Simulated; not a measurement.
# AlPt (Pm-3m): phonons up a ladder of methods, part 2 of 2

Aim: how much do the phonons of AlPt (Pm-3m) hang on the functional and the potentials, and what does each cost?

DFT PBEsol, scalar-relativistic, plane waves, PAW (the session's first sound run).

So far. Step 3 (Tight relaxation): The forces vanish by symmetry and the pressure is -0.006 GPa, within the tolerances set. The cell now holds 14.33 Å³/atom.

### Step 4. Phonons at this level, level PBEsol, PAW

Phonons at the base level, against which the other rungs are read.

The input, input.yaml:

```yaml
crystal:
  lattice:
    - [3.0605407501, 0.0, 0.0]
    - [0.0, 3.0605407501, 0.0]
    - [0.0, 0.0, 3.0605407501]
  atoms:
    - { symbol: Al, position: [0.0, 0.0, 0.0] }
    - { symbol: Pt, position: [0.5, 0.5, 0.5] }
kpoints:
  mp_grid: { grid: [12, 12, 12] }
hamiltonian:
  xc: pbesol
scf:
  occupations: { method: methfessel_paxton, width: 0.15 }
output:
  eigenvalues: true
phonons:
  method: dfpt
  qmesh: [2, 2, 2]
  temperatures: { t_max: 1000, t_step: 50 }
  qpath:
    path:
      - [[0.0, 0.0, 0.0], [0.0, 0.5, 0.0], [0.5, 0.5, 0.0], [0.0, 0.0, 0.0], [0.5, 0.5, 0.5], [0.0, 0.5, 0.0]]
      - [[0.5, 0.5, 0.5], [0.5, 0.5, 0.0]]
    npoints: 10
```

The run is started by

```sh
$ dft run input.yaml --threads 4 --pin off --max-ram 7168MiB --backend cpu --events-out ev --progress --plain --runs-dir out
```

Numbers of over 12 decimals in the logs are rounded to 6 here.

Log:

```text
[...]
Crystal: 2 atoms, lattice volume = 28.668 Å³
Basis set: ecut = 420 eV, 587 PW (Γ), exchange–correlation on 48×48×48 points (8 copies of the dense FFT grid, shifted against one another)
Bands: 15, of which v1, the nominal top of the filled ones, is band 11 counted from 1 (10 counted from 0)
Symmetry: 48 space group operations
k-points: 84 of 1728
[...]
SCF iter   1: F=—  HF=-12910.235941 eV  |F-HF|=—  |Δ(HF+E_count)|=         —  Δρ=2.81e-3  dr2=1.26e-3  ethr=1.77e-3  ⟨swp⟩=5.0  Hψ=6075  notcnv=0
[...]
SCF iter   6: F=-12910.236372 eV  HF=-12910.236372 eV  |F-HF|=3.64e-12  |Δ(HF+E_count)|=  5.46e-12  S|Δr|=    0.00e0  Δρ=2.89e-7  dr2=5.83e-12  ethr=1.00e-12  ⟨swp⟩=4.8  Hψ=6098  notcnv=0
SCF 1 converged in 6 iterations: F = -12910.236372 eV  dr2 = 5.83e-12
[...]
phonons: the bands overlap, so this run is a metal and interpolates without the dipole-dipole term. If the crystal is really an insulator or semiconductor, its LO-TO splitting is missing
NSCF: frozen V_eff on 84 k-points
[...]
DFPT response loops at q = (0, 0, 0) (fractional): preconditioner auto → Kerker (q_TF=auto, 2.590 Å⁻¹) (partly filled bands, converged f_vac=0.000); β = 1.00, the filter's whole step (`scf.mixing.beta` (0.50) is not read by the response loops under this deck's `scf.mixing.preconditioner`; to damp them name `kerker` or `kerker_dos`, under which they read `scf.mixing.beta`, and type it under 1.00, their step now; both keys bind the ground state too); Broyden in place of MSR1
[...]
SCF converged after 6 iterations
[...]
Free energy (F): -12910.236372 eV
[...]
Internal energy: -12910.236445 eV  (E = F + TS)
E sigma→0 (E₀):  -12910.236390 eV
Entropy (-TS):   0.000073 eV (0.037 meV/atom)
Fermi energy:    17.461102 eV
[...]
--- Band table (eV; the first three rows and the last of 84) ---
  k-point 0: bands = [... 7 lower, 14.7416, 14.7416, 14.7416, 21.3464, 21.3464, 21.3464, 26.5504, 26.5504]
  k-point 1: bands = [... 7 lower, 14.6109, 14.6109, 14.7551, 20.5984, 21.5847, 21.5847, 26.2934, 26.8698]
  k-point 2: bands = [... 7 lower, 14.2860, 14.2860, 14.7922, 19.1663, 22.2313, 22.2313, 25.6472, 27.1205]
  k-point 83: bands = [... 7 lower, 16.1060, 16.1060, 18.1698, 19.1739, 19.1739, 19.1739, 22.4364, 23.6454]
--- Phonons (Γ-DFPT): 2 representative perturbations + reference (Σ response iterations 7) ---
  ASR residual: 2.121e-5 → 0.000e0 eV/Å²; symmetrization residual: 7.151e-7 eV/Å²
  ASR residual per site (eV/Å²): 2.12e-5 3.27e-6
  Γ frequencies (cm⁻¹): 0.00 0.00 0.00 223.37 223.37 223.37
--- Phonons (arbitrary-q DFPT): 4 irreducible q on the 2×2×2 mesh ---
  q = [0.0000, 0.0000, 0.0000] (star 1, of the zone-centre solve; hermiticity 3.29e-7, symmetrization 1.42e-13): -0.00 -0.00 0.00 223.37 223.37 223.37
  q = [0.0000, 0.0000, -0.5000] (star 3, 4 solved perturbations in 1078 linear systems a pass and spin channel, the states on 343 of 1728 k-point pairs; hermiticity 6.90e-14, symmetrization 2.18e-13): 48.13 48.13 117.60 246.64 246.64 356.64
[...]
q = [-0.5000, -0.5000, -0.5000] (star 1, 2 solved perturbations on 196 of 1728 k-point pairs; hermiticity 2.44e-13, symmetrization 3.74e-13): 66.16 66.16 66.16 294.42 294.42 294.42
  sum rule: each row above includes the acoustic sum rule's correction from the zone centre's row sums; it moved no ω² by more than (0.46 cm⁻¹)²
  mesh force constants: q→R imaginary residual 2.31e-17; ASR residual 2.121e-5 → 0.000e0 eV/Å²; symmetrization residual 2.665e-15 eV/Å²
  interpolated dispersion: 62 rows × 6 modes
  density of states and harmonic sums: on the 20×20×20 q-mesh, interpolated from the force constants of a 2×2×2 supercell (no non-analytic term)
  largest difference from the sums on the solved wave vectors: F 7.52e-2 eV, S 1.07e-4 and C_V 3.23e-5 eV/K
  zero-point energy: 0.061974 eV/cell   skipped modes (ω ≤ 0): 3   left out of the sums: 6.25e-5 of the cell's modes: C_V's classical limit lies that fraction below 3 k_B per atom; for a crystal, a wire or a layer, F and S can be off by more, and a phonons.interpolated_qmesh denser along its periods is the remedy for the sampling
```

Wall time 37 s (4 threads of Intel Xeon Platinum 8488C (Sapphire Rapids), shared host); peak memory 0.7 GiB; 2 min of CPU time.

In the SCF lines HF is the Harris–Foulkes energy and dr2 the Hartree energy of the density residual, in eV; the loop may stop once dr2 is under the threshold and the program's other checks hold. Hψ counts applications of the Hamiltonian.

This step gave:

| Quantity | Value |
| --- | --- |
| sum-rule residual before enforcement | 2.12e-5 eV/Å² |
| lowest frequency on the path | 0 cm⁻¹ |
| point group | m-3m |
| highest frequency on the path or at a solved wavevector | 356.6 cm⁻¹ |
| mean frequency | 166.6 cm⁻¹ |
| highest optical mode at the zone centre (no LO-TO term) | 223.4 cm⁻¹ |
| lowest optical zone-centre mode | 223.4 cm⁻¹ |
| lowest mode on the q mesh (acoustic modes at Γ apart) | 44.21 cm⁻¹ |
| edges of the widest gap between branches, on path and mesh | 117.6, 217.3 cm⁻¹ |

Patterns of degenerate modes are one choice out of their space. Modes at Γ, with each element's share of the kinetic energy:

| mode | frequency (cm⁻¹) | symmetry | Al % | Pt % |
| --- | --- | --- | --- | --- |
| 1 | 0.0 | acoustic | 12 | 88 |
| 2 | 0.0 | acoustic | 12 | 88 |
| 3 | 0.0 | acoustic | 12 | 88 |
| 4 | 223.4 | T1u | 88 | 12 |
| 5 | 223.4 | T1u | 88 | 12 |
| 6 | 223.4 | T1u | 88 | 12 |

Displacements in mode 5 (223.4 cm⁻¹), the largest set to 1:
```
Al1  0.00  0.07  1.00
Pt2  0.00 -0.01 -0.14
```

Interpolated from a 2×2×2 q mesh, rough between the solved points. Phonon branches along the path, in cm⁻¹:

| point | branch 1 | branch 2 | branch 3 | branch 4 | branch 5 | branch 6 |
| --- | --- | --- | --- | --- | --- | --- |
| Γ | 0 | 0 | 0 | 223 | 223 | 223 |
| halfway | 40 | 40 | 91 | 234 | 234 | 295 |
| X | 48 | 48 | 118 | 247 | 247 | 357 |
| halfway | 46 | 61 | 90 | 232 | 267 | 322 |
| M | 44 | 59 | 59 | 217 | 285 | 285 |
| halfway | 43 | 58 | 88 | 233 | 277 | 285 |
| Γ | 0 | 0 | 0 | 223 | 223 | 223 |
| halfway | 61 | 61 | 71 | 271 | 273 | 273 |
| R | 66 | 66 | 66 | 294 | 294 | 294 |
| halfway | 46 | 67 | 76 | 260 | 266 | 306 |
| X | 48 | 48 | 118 | 247 | 247 | 357 |
| jump to R | 66 | 66 | 66 | 294 | 294 | 294 |
| halfway | 56 | 64 | 64 | 259 | 289 | 289 |
| M | 44 | 59 | 59 | 217 | 285 | 285 |

The phonon branches as a text plot (rows in cm⁻¹):

```
    349 |      ****                                    ***
    334 |     *    *                                  *
    319 |    *                                       *
    305 |           **                             **
    290 |   *         ********             ********       *******
    275 |           ***      **         ****      **       **
    260 |  *      **          **     ***            ***      *
    245 | *  ******            **   ***               ****
    230 |****      ***    ***********                         **
    215 |             ****                                      *
    201 |
    186 |
    171 |
    156 |
    141 |
    126 |
    111 |     *****                                    ***
     97 |   **     *                                  *
     82 |           *     *****      ***            **
     67 |  *        *** *****  *    *   **************    *******
     52 |     ********** ****** *    ***   **     ********   ****
     37 | * **         **    ***** **
     22 |***                    ** *
      7 |*                       **
         Γ      X      M          Γ            R        X|R     M
```

Acoustic zeros apart, the lowest mode solved is real, 44.2 cm⁻¹.

### Step 5. Relaxation at the next level

LDA is the simplest rung. It overbinds, so a smaller cell is to be expected. The cell is relaxed at this level first, starting from the base cell; the level goes from PBEsol, PAW to LDA, PAW.

This step: DFT LDA, scalar-relativistic, plane waves, PAW.

input.yaml, the sections that differ from step 4:

```yaml
hamiltonian:
  xc: lda
output:
  forces: true
  stress: true
  eigenvalues: true
relax:
  adjacent_minimum: "off"
  f_tol: 0.001
  max_steps: 60
  cell: { stress_tol: 0.01 }
# crystal, kpoints, scf: as in step 4
# phonons: removed
```

Log:

```text
[...]
Crystal: 2 atoms, lattice volume = 28.668 Å³
Basis set: ecut = 420 eV, 587 PW (Γ)
Bands: 15, of which v1, the nominal top of the filled ones, is band 11 counted from 1 (10 counted from 0)
Symmetry: 48 space group operations
[...]
k-points: 84 of 1728
[...]
k-point 83: bands = [... 7 lower, 16.3909, 16.3909, 18.4368, 19.4699, 19.4699, 19.4699, 22.8175, 24.0920]
--- Relaxed structure (4 steps of the walk, 4 accepted, 1 SCFs on fresh bases) ---
[...]
cell:  # Å, volume = 28.0620 Å³
    - [3.038828, 0, 0]
    - [0, 3.038828, 0.0]
    - [0, 0.0, 3.038828]
  atoms:
    - { symbol: Al, position: [0, 0, 0] }
    - { symbol: Pt, position: [0.500000, 0.500000, 0.500000] }
[key lines of the parts left out:]
SCF converged after 5 iterations
Free energy (F): -12759.773419 eV
Fermi energy:    17.770677 eV
P = ⅓ Tr σ = -0.0074 GPa (-0.074 kbar)
```

The job ended after 4.4 s (4 threads; peak memory 0.38 GiB; 12 s of CPU time).

The steps of the relaxation:

| step | energy less that of the first step (eV) | largest force component (eV/Å) | pressure (GPa) | volume (Å³) |
| --- | --- | --- | --- | --- |
| 1 | 0.0000 | 0.0000 | -4.35 | 28.67 |
| 2 | -0.0053 | 0.0000 | 2.99 | 27.68 |
| 3 | -0.0086 | 0.0000 | -0.11 | 28.08 |
| 4 | -0.0086 | 0.0000 | 0.00 | 28.06 |
| 5* | -0.0084 | 0.0000 | -0.01 | 28.06 |

Relaxation steps marked * repeat the geometry before them on a plane-wave basis chosen anew for their cell, so energy and pressure can jump there.

Forces are held to the 48 operations that the run works with; a distortion that breaks them can't arise in this run.

| conventional cell, symmetrised | before | after | change |
| --- | --- | --- | --- |
| a (Å) | 3.061 | 3.039 | -0.7 % |
| b (Å) | 3.061 | 3.039 | -0.7 % |
| c (Å) | 3.061 | 3.039 | -0.7 % |
| volume (Å³/atom) | 14.33 | 14.03 | -2.1 % |

The relaxed structure:

```xyz
2
Lattice="3.0388 0.0000 0.0000 0.0000 3.0388 0.0000 0.0000 0.0000 3.0388" Properties=species:S:1:pos:R:3 pbc="T T T"
Al    0.0000    0.0000    0.0000
Pt    1.5194    1.5194    1.5194
```

This step gave:

| Property | Result |
| --- | --- |
| pressure | -0.007435 GPa |
| volume per atom | 14.03 Å³ |

The volume is 14.03 Å³/atom, -2.1 % against the base level.

### Step 6. Phonons at this level, level LDA, PAW

Phonons at this level's own cell.

The input, input.yaml:

```yaml
crystal:
  lattice:
    - [3.038828158, 0.0, 0.0]
    - [0.0, 3.038828158, 0.0]
    - [0.0, 0.0, 3.038828158]
  atoms:
    - { symbol: Al, position: [0.0, 0.0, 0.0] }
    - { symbol: Pt, position: [0.5, 0.5, 0.5] }
kpoints:
  mp_grid: { grid: [12, 12, 12] }
hamiltonian:
  xc: lda
scf:
  occupations: { method: methfessel_paxton, width: 0.15 }
output:
  eigenvalues: true
phonons:
  method: dfpt
  qmesh: [2, 2, 2]
  temperatures: { t_max: 1000, t_step: 50 }
  qpath:
    path:
      - [[0.0, 0.0, 0.0], [0.0, 0.5, 0.0], [0.5, 0.5, 0.0], [0.0, 0.0, 0.0], [0.5, 0.5, 0.5], [0.0, 0.5, 0.0]]
      - [[0.5, 0.5, 0.5], [0.5, 0.5, 0.0]]
    npoints: 10
```

Log:

```text
[...]
Crystal: 2 atoms, lattice volume = 28.062 Å³
Basis set: ecut = 420 eV, 515 PW (Γ), exchange–correlation on 48×48×48 points (8 copies of the dense FFT grid, shifted against one another)
Bands: 15, of which v1, the nominal top of the filled ones, is band 11 counted from 1 (10 counted from 0)
Symmetry: 48 space group operations
k-points: 84 of 1728
[...]
k-point 83: bands = [... 7 lower, 16.3909, 16.3909, 18.4368, 19.4699, 19.4699, 19.4699, 22.8175, 24.0920]
[...]
ASR residual: 1.015e-4 → 0.000e0 eV/Å²; symmetrization residual: 2.411e-8 eV/Å²
  ASR residual per site (eV/Å²): 1.51e-5 1.02e-4
  Γ frequencies (cm⁻¹): 0.00 0.00 0.00 225.15 225.15 225.15
--- Phonons (arbitrary-q DFPT): 4 irreducible q on the 2×2×2 mesh ---
[...]
interpolated dispersion: 62 rows × 6 modes
[...]
[key lines of the parts left out:]
SCF converged after 7 iterations
Free energy (F): -12759.773419 eV
Fermi energy:    17.770676 eV
```

Elapsed: 36 s, on 4 threads; peak memory 0.74 GiB; 1.8 min of CPU time.

Numbers from this step:

```yaml
sum_rule_residual_before_enforcement: 1.02e-4 eV/Å²
highest_frequency_on_the_path_or_at_a_solved_wavevector: 362.8 cm⁻¹
mean_frequency: 168 cm⁻¹
highest_optical_mode_at_the_zone_centre_no_lo_to_term: 225.2 cm⁻¹
lowest_optical_zone_centre_mode: 225.2 cm⁻¹
lowest_mode_on_the_q_mesh_acoustic_modes_at_gamma_apart: 41.01 cm⁻¹
edges_of_the_widest_gap_between_branches_on_path_and_mesh: 119.6, 218.2 cm⁻¹
```

The highest optical mode at the zone centre (no LO-TO term) is 225.2 cm⁻¹, +1.8 cm⁻¹ against the base run, at a volume -2.1 % from the base. Acoustic zeros apart, the lowest mode solved is real, 41.0 cm⁻¹.

### Step 7. Results

| Item | Value |
| --- | --- |
| highest optical mode at the zone centre (no LO-TO term), PBEsol, PAW | 223 cm⁻¹ |
| highest optical mode at the zone centre (no LO-TO term), LDA, PAW | 225 cm⁻¹ |

In words: Across the rungs the highest optical mode at the zone centre (no LO-TO term) spans 223 cm⁻¹ (PBEsol, PAW) to 225 cm⁻¹ (LDA, PAW), a spread of 0.8 % of the base value, while the cell spans 14.03 (LDA, PAW) to 14.33 Å³/atom (PBEsol, PAW). The phonon runs cost from 1.8 min (LDA, PAW) to 2 min (PBEsol, PAW) of CPU time. With no gap, or one that is small against the smearing, the frequencies hang on the k mesh and the smearing, most of all near Kohn anomalies. The phonon runs are without spin polarisation, although the cell has an odd electron count. Spin-orbit coupling is left out, which can matter for the heavy elements here. These are harmonic frequencies at zero temperature: anharmonic shifts, linewidths and thermal expansion are left out.

[Logs are printed without paths, hosts, clocks, repeated set-up lines and the standing remarks that a program may print on its own settings, such as how far it seeks lower states.]

[Hosts, paths, dates, database ids (printed as entryN), source tags and the programs' standing remarks are cut or masked in the printed files.]
